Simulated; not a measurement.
Records of electronic-structure calculations.

### LaBPd3 (Pm-3m): relaxing the cell for a phonon run

The structure is cubic, space group Pm-3m (No. 221). The conventional cell has a = 4.348 Å, b = 4.348 Å, c = 4.348 Å, α = 90.00°, β = 90.00°, γ = 90.00°. La has 12 Pd at 3.07 Å and 8 B at 3.77 Å nearest. Nearest to B lie 6 Pd at 2.17 Å and 8 La at 3.77 Å. Nearest to Pd lie 2 B at 2.17 Å and 8 Pd at 3.07 Å and 4 La at 3.07 Å. Farther neighbours are not listed.

```
La B Pd
1.0
     4.34789    0.00000    0.00000
     0.00000    4.34789    0.00000
     0.00000    0.00000    4.34789
La B Pd
1 1 3
Direct
  0.00000 0.00000 0.00000
  0.50000 0.50000 0.50000
  0.00000 0.50000 0.50000
  0.50000 0.00000 0.50000
  0.50000 0.50000 0.00000
```

- method: DFT PBEsol, scalar-relativistic, plane waves, PAW; PAW set soft_1
- program: unnamed code
- settings of one run: cutoff 420 eV, 8×8×8 k-mesh, Methfessel-Paxton occupations, smearing width 0.2 eV, PAW set soft 1
- cost: 4 runs, 24 s in all on 4 threads of Arm Neoverse V1, shared host (the runs of this entry)
- notes: Spin-orbit coupling is left out, which can matter for the heavy elements here. The PAW files were made for PBE and serve the other functionals too.
- space group after relaxation (within 0.01 Å): Pm-3m
- lattice constant a: 4.348 Å
- lattice constant b: 4.348 Å
- lattice constant c: 4.348 Å
- volume per atom: 16.4 Å³

The forces vanish by symmetry and the pressure is 0.000 GPa, within the tolerances set. The cell now holds 16.44 Å³/atom. The relaxation keeps the symmetry of its start, so it says nothing on stability against lower symmetry.

[Logs are printed without paths, hosts, clocks, repeated set-up lines and the standing remarks that a program may print on its own settings, such as how far it seeks lower states.]

[Hosts, paths, dates, database ids (printed as entryN), source tags and the programs' standing remarks are cut or masked in the printed files.]
